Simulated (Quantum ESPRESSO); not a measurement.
# YCr2Si2C: spin-resolved density of states

Aim: the densities of states of YCr2Si2C in the lowest state of several starts.

Main program and level: Quantum ESPRESSO 7.5; PBE; plane waves with GBRV 1.5 PBE potentials, no spin-orbit coupling.

**1. The starting structure**

The structure is tetragonal, space group P4/mmm (No. 123). The conventional cell has a = 3.965 Å, b = 3.965 Å, c = 5.257 Å, α = 90.00°, β = 90.00°, γ = 90.00°. Y has 2 C at 2.63 Å and 8 Si at 3.05 Å nearest. Cr has 2 C at 1.98 Å and 4 Si at 2.44 Å nearest. Si has 2 Si at 2.41 to 2.85 Å and 4 Cr at 2.44 Å and 4 Y at 3.05 Å nearest. Nearest to C lie 4 Cr at 1.98 Å and 2 Y at 2.63 Å. Farther neighbours are not listed.

Coordinates:

```cif
data_structure
_symmetry_space_group_name_H-M 'P4/mmm'
_symmetry_Int_Tables_number 123
_cell_length_a 3.9654
_cell_length_b 3.9654
_cell_length_c 5.2569
_cell_angle_alpha 90.000
_cell_angle_beta 90.000
_cell_angle_gamma 90.000
_cell_volume 82.66
loop_
_atom_site_label
_atom_site_type_symbol
_atom_site_symmetry_multiplicity
_atom_site_Wyckoff_symbol
_atom_site_fract_x
_atom_site_fract_y
_atom_site_fract_z
_atom_site_occupancy
Y1 Y 1 b 0.00000 0.00000 0.50000 1
Cr1 Cr 2 f 0.00000 0.50000 0.00000 1
Si1 Si 2 h 0.50000 0.50000 0.27101 1
C1 C 1 a 0.00000 0.00000 0.00000 1
```

The cell comes from Materials Project 2023-11-01, a database of computed structures, and need not be the stable phase.

**2. Ground-state run**

This state came out lowest in a comparison of starts that is told elsewhere.

pw.in

```
&CONTROL
  calculation = 'scf'
  prefix = 'pwscf'
  outdir = './tmp'
  pseudo_dir = './pseudo'
  disk_io = 'low'
/
&SYSTEM
  ibrav = 0
  celldm(1) = 8
  nat = 6
  ntyp = 4
  ecutwfc = 40
  ecutrho = 280
  nbnd = 42
  occupations = 'smearing'
  smearing = 'fd'
  degauss = 0.00734986
  nspin = 2
  starting_magnetization(1) = 0
  starting_magnetization(2) = 0.1786
  starting_magnetization(3) = 0
  starting_magnetization(4) = 0
/
&ELECTRONS
  conv_thr = 1.2d-08
  electron_maxstep = 150
  mixing_beta = 0.3
/
ATOMIC_SPECIES
Y      88.9058 y_pbe_v1.4.uspp.F.UPF
Cr     51.9961 cr_pbe_v1.5.uspp.F.UPF
Si     28.0850 si_pbe_v1.uspp.F.UPF
C      12.0110 c_pbe_v1.2.uspp.F.UPF
CELL_PARAMETERS alat
   0.9366949573550    0.0000000000000    0.0000000000000
   0.0000000000000    0.9366949573550    0.0000000000000
   0.0000000000000    0.0000000000000    1.2417558078109
ATOMIC_POSITIONS crystal
Y       0.0000000000    0.0000000000    0.5000000000
Cr      0.0000000000    0.5000000000    0.0000000000
Cr      0.5000000000    0.0000000000    0.0000000000
Si      0.5000000000    0.5000000000    0.2710130000
Si      0.5000000000    0.5000000000    0.7289870000
C       0.0000000000    0.0000000000    0.0000000000
K_POINTS automatic
8 8 8 0 0 0
```

The run is started by

```bash
> OMP_NUM_THREADS=1 mpirun -n 2 pw.x -nk 2 -in pw.in > pw.out
```

Log:

```text
Program PWSCF v.7.5 starts

     Message from routine setup:
     using ibrav=0 with symmetry is DISCOURAGED, use correct ibrav instead

     K-points division:     npool     =       2
     Subspace diagonalization in iterative solution of the eigenvalue problem:

     bravais-lattice index     =            0
     lattice parameter (alat)  =       8.0000  a.u.
     unit-cell volume          =     557.8308 (a.u.)^3
     number of atoms/cell      =            6
     number of atomic types    =            4
     number of electrons       =        51.00
     number of Kohn-Sham states=           42
     kinetic-energy cutoff     =      40.0000  Ry
     charge density cutoff     =     280.0000  Ry
     scf convergence threshold =      1.2E-08
     mixing beta               =       0.3000
     number of iterations used =            8  plain     mixing
     Exchange-correlation= SLA  PW   PBE  PBE
                           (   1   4   3   4   0   0   0)

     celldm(1)=   8.000000  celldm(2)=   0.000000  celldm(3)=   0.000000
     celldm(4)=   0.000000  celldm(5)=   0.000000  celldm(6)=   0.000000

     crystal axes: (cart. coord. in units of alat)
               a(1) = (   0.936695   0.000000   0.000000 )
               a(2) = (   0.000000   0.936695   0.000000 )
               a(3) = (   0.000000   0.000000   1.241756 )

     reciprocal axes: (cart. coord. in units 2 pi/alat)
               b(1) = (  1.067583  0.000000  0.000000 )
               b(2) = (  0.000000  1.067583  0.000000 )
               b(3) = (  0.000000  0.000000  0.805311 )

     PseudoPot. # 1 for Y  read from file:
     y_pbe_v1.4.uspp.F.UPF
     Pseudo is Ultrasoft + core correction, Zval = 11.0

     PseudoPot. # 2 for Cr read from file:
     cr_pbe_v1.5.uspp.F.UPF
     Pseudo is Ultrasoft + core correction, Zval = 14.0

     PseudoPot. # 3 for Si read from file:
     si_pbe_v1.uspp.F.UPF
     Pseudo is Ultrasoft + core correction, Zval =  4.0

     PseudoPot. # 4 for C  read from file:
     c_pbe_v1.2.uspp.F.UPF
     Pseudo is Ultrasoft + core correction, Zval =  4.0

     atomic species   valence    mass     pseudopotential
     Y                11.00    88.90580     Y ( 1.00)
     Cr               14.00    51.99610     Cr( 1.00)
     Si                4.00    28.08500     Si( 1.00)
     C                 4.00    12.01100     C ( 1.00)

     Starting magnetic structure
     atomic species   magnetization
     Y               0.000
     Cr              0.179
     Si              0.000
     C               0.000

     16 Sym. Ops., with inversion, found

   Cartesian axes

     site n.     atom                  positions (alat units)
         1        Y      tau(   1) = (   0.0000000   0.0000000   0.6208779  )
         2        Cr     tau(   2) = (   0.0000000   0.4683475   0.0000000  )
         3        Cr     tau(   3) = (   0.4683475   0.0000000   0.0000000  )
         4        Si     tau(   4) = (   0.4683475   0.4683475   0.3365320  )
         5        Si     tau(   5) = (   0.4683475   0.4683475   0.9052238  )
         6        C      tau(   6) = (   0.0000000   0.0000000   0.0000000  )

     number of k points=    75  Fermi-Dirac smearing, width (Ry)=  0.0073
                       cart. coord. in units 2pi/alat
        k(    1) = (   0.0000000   0.0000000   0.0000000), wk =   0.0019531
        k(    2) = (   0.0000000   0.0000000   0.1006639), wk =   0.0039062
        k(    3) = (   0.0000000   0.0000000   0.2013278), wk =   0.0039062
        k(    4) = (   0.0000000   0.0000000   0.3019917), wk =   0.0039062
        k(    5) = (   0.0000000   0.0000000  -0.4026557), wk =   0.0019531
        [... 70 further k-points ...]

     Dense  grid:    44137 G-vectors     FFT dimensions: (  40,  40,  54)

     Smooth grid:    19051 G-vectors     FFT dimensions: (  32,  32,  40)

     Check: negative core charge=   -0.000004
     Generating pointlists ...
     new r_m :   0.2561 (alat units)  2.0489 (a.u.) for type    1
     new r_m :   0.1932 (alat units)  1.5455 (a.u.) for type    2
     new r_m :   0.2346 (alat units)  1.8767 (a.u.) for type    3
     new r_m :   0.1932 (alat units)  1.5455 (a.u.) for type    4

     Initial potential from superposition of free atoms

     starting charge      48.9941, renormalised to      51.0000

     negative rho (up, down):  2.508E-03 1.736E-03
     Starting wfcs are   45 randomized atomic wfcs

     Self-consistent Calculation

     iteration #  1     ecut=    40.00 Ry     beta= 0.30
     Davidson diagonalization with overlap
     ethr =  1.00E-02,  avg # of iterations =  5.0

     negative rho (up, down):  2.462E-03 2.477E-03

     total energy              =    -473.99547495 Ry
     estimated scf accuracy    <       3.15628415 Ry

     total magnetization       =     2.11 Bohr mag/cell
     absolute magnetization    =     2.50 Bohr mag/cell

     iteration #  2     ecut=    40.00 Ry     beta= 0.30
     Davidson diagonalization with overlap
     ethr =  6.19E-03,  avg # of iterations =  2.0

     negative rho (up, down):  1.995E-03 2.439E-03

     total energy              =    -474.24141891 Ry
     estimated scf accuracy    <       2.74826011 Ry

     total magnetization       =     1.94 Bohr mag/cell
     absolute magnetization    =     3.02 Bohr mag/cell

     [... further iterations left out ...]

     iteration # 17     ecut=    40.00 Ry     beta= 0.30
     Davidson diagonalization with overlap
     ethr =  8.39E-11,  avg # of iterations =  3.8

     negative rho (up, down):  1.427E-03 2.890E-03

     total energy              =    -474.69859617 Ry
     estimated scf accuracy    <       0.00000002 Ry

     total magnetization       =     1.35 Bohr mag/cell
     absolute magnetization    =     1.75 Bohr mag/cell

     iteration # 18     ecut=    40.00 Ry     beta= 0.30
     Davidson diagonalization with overlap
     ethr =  3.03E-11,  avg # of iterations =  3.2

     negative rho (up, down):  1.427E-03 2.890E-03

     Magnetic moment per site  (integrated on atomic sphere of radius R)
     atom   1 (R=0.256)  charge=  8.1501  magn= -0.0111
     atom   2 (R=0.193)  charge= 10.9978  magn=  0.6211
     atom   3 (R=0.193)  charge= 10.9978  magn=  0.6211
     atom   4 (R=0.235)  charge=  1.9850  magn= -0.0243
     atom   5 (R=0.235)  charge=  1.9850  magn= -0.0243
     atom   6 (R=0.193)  charge=  3.0036  magn= -0.0776

     End of self-consistent calculation

     Number of k-points >= 100: set verbosity='high' to print the bands.

     the Fermi energy is    13.8532 ev

!    total energy              =    -474.69859635 Ry
     estimated scf accuracy    <          3.5E-09 Ry
     smearing contrib. (-TS)   =      -0.01008604 Ry
     internal energy E=F+TS    =    -474.68851030 Ry

     The total energy is F=E-TS. E is the sum of the following terms:
     one-electron contribution =    -233.62138771 Ry
     hartree contribution      =     140.74297624 Ry
     xc contribution           =     -84.82351103 Ry
     ewald contribution        =    -296.98658781 Ry

     total magnetization       =     1.34 Bohr mag/cell
     absolute magnetization    =     1.74 Bohr mag/cell

     convergence has been achieved in  18 iterations

=------------------------------------------------------------------------------=
   JOB DONE.
=------------------------------------------------------------------------------=
```

Wall time 97 s (2 MPI ranks of AMD EPYC 9R45, shared host); peak memory 0.53 GiB.

Spin moment in the atom's sphere by atom:

| atom | spin moment in the atom's sphere (μB) |
| --- | --- |
| Y1 | -0.011 |
| Cr2 | 0.621 |
| Cr3 | 0.621 |
| Si4 | -0.024 |
| Si5 | -0.024 |
| C6 | -0.078 |

Numbers from this step:

| Property | Result |
| --- | --- |
| smearing term TS | 0.1372 eV |
| magnetization | 1.344 μB |
| absolute magnetization | 1.742 μB |
| final state | ferromagnetic |

**3. Post-processing**

projwfc.in

```
&PROJWFC
  prefix = 'pwscf'
  outdir = './tmp'
  filpdos = 'pdos'
  ngauss = 0
  degauss = 0.01
  DeltaE = 0.05
  Emin = 4.85
  Emax = 18.85
/
```

The run is started by

```bash
> OMP_NUM_THREADS=1 mpirun -n 2 projwfc.x -nk 2 -in projwfc.in > projwfc.out
```

Log:

```text
[banner, memory and clock lines left out]
Program PROJWFC v.7.5 starts

     [... lines left out ...]
     IMPORTANT: XC functional enforced from input :
     Exchange-correlation= PBE
                           (   1   4   3   4   0   0   0)
     Any further DFT definition will be discarded
     Please, verify this is what you really want

     G-vector sticks info

     Check: negative core charge=   -0.000004

     negative rho (up, down):  1.427E-03 2.890E-03

     Gaussian broadening (read from input): ngauss,degauss=   0    0.010000

     Calling projwave ....

  Problem Sizes
  natomwfc =           45
  nbnd     =           42
  nkstot   =          150
  npwx     =         2405
  nkb      =           98

     Atomic states used for projection
     (read from pseudopotential files):

     state #   1: atom   1 (Y  ), wfc  1 (l=0 m= 1)
     state #   2: atom   1 (Y  ), wfc  2 (l=1 m= 1)
     state #   3: atom   1 (Y  ), wfc  2 (l=1 m= 2)
     state #   4: atom   1 (Y  ), wfc  2 (l=1 m= 3)
     state #   5: atom   1 (Y  ), wfc  3 (l=2 m= 1)
     state #   6: atom   1 (Y  ), wfc  3 (l=2 m= 2)
     state #   7: atom   1 (Y  ), wfc  3 (l=2 m= 3)
     state #   8: atom   1 (Y  ), wfc  3 (l=2 m= 4)
     state #   9: atom   1 (Y  ), wfc  3 (l=2 m= 5)
     state #  10: atom   1 (Y  ), wfc  4 (l=0 m= 1)
     state #  11: atom   1 (Y  ), wfc  5 (l=1 m= 1)
     state #  12: atom   1 (Y  ), wfc  5 (l=1 m= 2)
     state #  13: atom   1 (Y  ), wfc  5 (l=1 m= 3)
     state #  14: atom   2 (Cr ), wfc  1 (l=0 m= 1)
     state #  15: atom   2 (Cr ), wfc  2 (l=1 m= 1)
     state #  16: atom   2 (Cr ), wfc  2 (l=1 m= 2)
     state #  17: atom   2 (Cr ), wfc  2 (l=1 m= 3)
     state #  18: atom   2 (Cr ), wfc  3 (l=0 m= 1)
     state #  19: atom   2 (Cr ), wfc  4 (l=2 m= 1)
     state #  20: atom   2 (Cr ), wfc  4 (l=2 m= 2)
     state #  21: atom   2 (Cr ), wfc  4 (l=2 m= 3)
     state #  22: atom   2 (Cr ), wfc  4 (l=2 m= 4)
     state #  23: atom   2 (Cr ), wfc  4 (l=2 m= 5)
     state #  24: atom   3 (Cr ), wfc  1 (l=0 m= 1)
     state #  25: atom   3 (Cr ), wfc  2 (l=1 m= 1)
     state #  26: atom   3 (Cr ), wfc  2 (l=1 m= 2)
     state #  27: atom   3 (Cr ), wfc  2 (l=1 m= 3)
     state #  28: atom   3 (Cr ), wfc  3 (l=0 m= 1)
     state #  29: atom   3 (Cr ), wfc  4 (l=2 m= 1)
     state #  30: atom   3 (Cr ), wfc  4 (l=2 m= 2)
     state #  31: atom   3 (Cr ), wfc  4 (l=2 m= 3)
     state #  32: atom   3 (Cr ), wfc  4 (l=2 m= 4)
     state #  33: atom   3 (Cr ), wfc  4 (l=2 m= 5)
     state #  34: atom   4 (Si ), wfc  1 (l=0 m= 1)
     state #  35: atom   4 (Si ), wfc  2 (l=1 m= 1)
     state #  36: atom   4 (Si ), wfc  2 (l=1 m= 2)
     state #  37: atom   4 (Si ), wfc  2 (l=1 m= 3)
     state #  38: atom   5 (Si ), wfc  1 (l=0 m= 1)
     state #  39: atom   5 (Si ), wfc  2 (l=1 m= 1)
     state #  40: atom   5 (Si ), wfc  2 (l=1 m= 2)
     state #  41: atom   5 (Si ), wfc  2 (l=1 m= 3)
     state #  42: atom   6 (C  ), wfc  1 (l=0 m= 1)
     state #  43: atom   6 (C  ), wfc  2 (l=1 m= 1)
     state #  44: atom   6 (C  ), wfc  2 (l=1 m= 2)
     state #  45: atom   6 (C  ), wfc  2 (l=1 m= 3)

 [... projections of the bands left out ...]

Lowdin Charges:

     Atom #   1: total charge =  11.7733, s =  2.3131, p =  7.1434, d =  2.3168,
                 spin up      =   5.8776, s =  1.1556,
                 spin up      =   5.8776, p =  3.5740, pz=  1.1992, px=  1.1874, py=  1.1874,
                 spin up      =   5.8776, d =  1.1480, dz2=  0.2077, dxz=  0.2415, dyz=  0.2415, dx2-y2=  0.2420, dxy=  0.2152,
                 spin down    =   5.8957, s =  1.1575,
                 spin down    =   5.8957, p =  3.5694, pz=  1.1995, px=  1.1850, py=  1.1850,
                 spin down    =   5.8957, d =  1.1688, dz2=  0.2145, dxz=  0.2525, dyz=  0.2525, dx2-y2=  0.2337, dxy=  0.2156,
                 polarization =  -0.0181, s = -0.0019, p =  0.0046, d = -0.0208,
     Atom #   2: total charge =  13.1167, s =  2.3582, p =  5.9860, d =  4.7725,
                 spin up      =   6.9558, s =  1.1819,
                 spin up      =   6.9558, p =  2.9930, pz=  0.9980, px=  0.9976, py=  0.9974,
                 spin up      =   6.9558, d =  2.7808, dz2=  0.5758, dxz=  0.5806, dyz=  0.5987, dx2-y2=  0.5979, dxy=  0.4279,
                 spin down    =   6.1609, s =  1.1763,
                 spin down    =   6.1609, p =  2.9930, pz=  0.9979, px=  0.9975, py=  0.9975,
                 spin down    =   6.1609, d =  1.9916, dz2=  0.4540, dxz=  0.3571, dyz=  0.2692, dx2-y2=  0.5092, dxy=  0.4021,
                 polarization =   0.7949, s =  0.0057, p =  0.0001, d =  0.7892,
     Atom #   3: total charge =  13.1167, s =  2.3582, p =  5.9860, d =  4.7725,
                 spin up      =   6.9558, s =  1.1819,
                 spin up      =   6.9558, p =  2.9930, pz=  0.9980, px=  0.9974, py=  0.9976,
                 spin up      =   6.9558, d =  2.7808, dz2=  0.5758, dxz=  0.5987, dyz=  0.5806, dx2-y2=  0.5979, dxy=  0.4279,
                 spin down    =   6.1609, s =  1.1763,
                 spin down    =   6.1609, p =  2.9930, pz=  0.9979, px=  0.9975, py=  0.9975,
                 spin down    =   6.1609, d =  1.9916, dz2=  0.4540, dxz=  0.2692, dyz=  0.3571, dx2-y2=  0.5092, dxy=  0.4021,
                 polarization =   0.7949, s =  0.0057, p =  0.0001, d =  0.7892,
     Atom #   4: total charge =   3.9749, s =  1.1226, p =  2.8523, d =  0.0000,
                 spin up      =   1.9577, s =  0.5549,
                 spin up      =   1.9577, p =  1.4028, pz=  0.4455, px=  0.4787, py=  0.4787,
                 spin up      =   1.9577, d =  0.0000, dz2=  0.0000, dxz=  0.0000, dyz=  0.0000, dx2-y2=  0.0000, dxy=  0.0000,
                 spin down    =   2.0172, s =  0.5677,
                 spin down    =   2.0172, p =  1.4495, pz=  0.4600, px=  0.4947, py=  0.4947,
                 spin down    =   2.0172, d =  0.0000, dz2=  0.0000, dxz=  0.0000, dyz=  0.0000, dx2-y2=  0.0000, dxy=  0.0000,
                 polarization =  -0.0594, s = -0.0127, p = -0.0467, d =  0.0000,
     Atom #   5: total charge =   3.9749, s =  1.1226, p =  2.8523, d =  0.0000,
                 spin up      =   1.9577, s =  0.5549,
                 spin up      =   1.9577, p =  1.4028, pz=  0.4455, px=  0.4787, py=  0.4787,
                 spin up      =   1.9577, d =  0.0000, dz2=  0.0000, dxz=  0.0000, dyz=  0.0000, dx2-y2=  0.0000, dxy=  0.0000,
                 spin down    =   2.0172, s =  0.5677,
                 spin down    =   2.0172, p =  1.4495, pz=  0.4600, px=  0.4947, py=  0.4947,
                 spin down    =   2.0172, d =  0.0000, dz2=  0.0000, dxz=  0.0000, dyz=  0.0000, dx2-y2=  0.0000, dxy=  0.0000,
                 polarization =  -0.0594, s = -0.0127, p = -0.0467, d =  0.0000,
     Atom #   6: total charge =   4.6900, s =  1.3735, p =  3.3165, d =  0.0000,
                 spin up      =   2.2831, s =  0.6815,
                 spin up      =   2.2831, p =  1.6016, pz=  0.4675, px=  0.5670, py=  0.5670,
                 spin up      =   2.2831, d =  0.0000, dz2=  0.0000, dxz=  0.0000, dyz=  0.0000, dx2-y2=  0.0000, dxy=  0.0000,
                 spin down    =   2.4069, s =  0.6920,
                 spin down    =   2.4069, p =  1.7149, pz=  0.5304, px=  0.5923, py=  0.5923,
                 spin down    =   2.4069, d =  0.0000, dz2=  0.0000, dxz=  0.0000, dyz=  0.0000, dx2-y2=  0.0000, dxy=  0.0000,
                 polarization =  -0.1238, s = -0.0105, p = -0.1133, d =  0.0000,
     Spilling Parameter:   0.0069
```

It took 2.7 s on 2 MPI ranks; peak memory 0.15 GiB.

The density of states has structure finer than the step of the table below, so its rows give means over 0.5 eV, whole bins alone (the curve runs from -9.00 to 5.05 eV). Peaks (eV: height): up -3.10: 3.94, -2.45: 2.85, -0.15: 2.91, 1.50: 3.62; down -2.85: 3.37, 0.65: 3.72, 1.95: 3.62, 4.15: 2.78; Y1 p up -4.15: 0.0542, -3.10: 0.129, -1.15: 0.0691, 0.00: 0.0575; Y1 p down -4.10: 0.0524, -2.90: 0.15, -0.75: 0.0785, 0.65: 0.0682; Cr2 d up -3.10: 0.747, -1.10: 1.01, -0.15: 1.18, 1.50: 1.3.

Gaussian broadening of 0.136 eV on the SCF mesh. Density of states against energy, zero at the Fermi level; means over each step; 7 of 10 lines; values in states/eV/cell:

| energy (eV) | up | down | Y1 p up | Y1 p down | Cr2 d up | Cr2 d down | Si4 p up |
| --- | --- | --- | --- | --- | --- | --- | --- |
| -8.5 | 0.391 | 0.377 | 0.0196 | 0.0183 | 0.0225 | 0.0198 | 0.0388 |
| -8.0 | 0.352 | 0.351 | 0.0151 | 0.0147 | 0.0138 | 0.0124 | 0.0407 |
| -7.5 | 0.430 | 0.437 | 0.0174 | 0.0182 | 0.0191 | 0.0169 | 0.0507 |
| -7.0 | 0.393 | 0.350 | 0.0195 | 0.0182 | 0.0228 | 0.0169 | 0.0411 |
| -6.5 | 0.322 | 0.298 | 0.00956 | 0.00888 | 0.0282 | 0.0204 | 0.0189 |
| -6.0 | 0.538 | 0.542 | 0.0188 | 0.0200 | 0.0512 | 0.0466 | 0.0447 |
| -5.5 | 0.852 | 0.681 | 0.0121 | 0.0102 | 0.0848 | 0.0561 | 0.115 |
| -5.0 | 1.40 | 1.39 | 0.0308 | 0.0300 | 0.157 | 0.126 | 0.181 |
| -4.5 | 1.57 | 1.44 | 0.0372 | 0.0306 | 0.219 | 0.164 | 0.179 |
| -4.0 | 1.69 | 1.66 | 0.0434 | 0.0464 | 0.255 | 0.207 | 0.211 |
| -3.5 | 2.51 | 2.11 | 0.0654 | 0.0492 | 0.425 | 0.292 | 0.316 |
| -3.0 | 2.93 | 2.88 | 0.0900 | 0.117 | 0.561 | 0.427 | 0.545 |
| -2.5 | 2.35 | 1.92 | 0.0468 | 0.0388 | 0.569 | 0.377 | 0.360 |
| -2.0 | 1.39 | 2.15 | 0.0259 | 0.0345 | 0.322 | 0.499 | 0.177 |
| -1.5 | 1.44 | 0.871 | 0.0262 | 0.0142 | 0.467 | 0.191 | 0.0960 |
| -1.0 | 2.37 | 1.42 | 0.0514 | 0.0323 | 0.896 | 0.445 | 0.0736 |
| -0.5 | 2.00 | 1.94 | 0.0183 | 0.0466 | 0.801 | 0.681 | 0.0568 |
| 0.0 | 2.52 | 1.62 | 0.0478 | 0.0236 | 0.940 | 0.555 | 0.0813 |
| 0.5 | 1.39 | 2.70 | 0.0198 | 0.0441 | 0.389 | 1.02 | 0.0823 |
| 1.0 | 1.59 | 1.96 | 0.0152 | 0.0262 | 0.449 | 0.671 | 0.0942 |
| 1.5 | 2.80 | 1.68 | 0.0176 | 0.0187 | 0.942 | 0.507 | 0.131 |
| 2.0 | 1.51 | 3.00 | 0.0106 | 0.0190 | 0.332 | 1.02 | 0.0976 |
| 2.5 | 1.74 | 1.87 | 0.0114 | 0.0108 | 0.282 | 0.407 | 0.164 |
| 3.0 | 1.68 | 1.75 | 0.0132 | 0.0117 | 0.255 | 0.314 | 0.127 |
| 3.5 | 2.26 | 2.24 | 0.0299 | 0.0239 | 0.242 | 0.315 | 0.125 |
| 4.0 | 2.39 | 2.69 | 0.0351 | 0.0402 | 0.192 | 0.273 | 0.173 |
| 4.5 | 1.88 | 1.94 | 0.0429 | 0.0434 | 0.126 | 0.156 | 0.161 |

**4. What came out**

| Item | Value |
| --- | --- |
| state | ferromagnetic |
| largest moment in a sphere | 0.621 μB |

In words: Distinct peaks of the density of states (up) stand at -3.10, -2.45, -1.10, -0.15 and 1.50 eV; the one at -3.10 eV is strongest. These are Kohn–Sham states without spin–orbit coupling, on the mesh of the self-consistent run. Energies are free energies at an electronic temperature of 1160 K, which lowers moments and differences where the moments are itinerant.

[Logs and program files are shortened in this print: banners, set-up blocks, solver, clock and traceback lines can be left out without a mark of their own.]

[Logs are printed without paths, hosts, clocks, repeated set-up lines and the standing remarks that a program may print on its own settings, such as how far it seeks lower states.]

[Hosts, paths, dates, database ids (printed as entryN), source tags and the programs' standing remarks are cut or masked in the printed files.]

[Where a cell is said to come from a database of computed structures, the database is the Materials Project.]
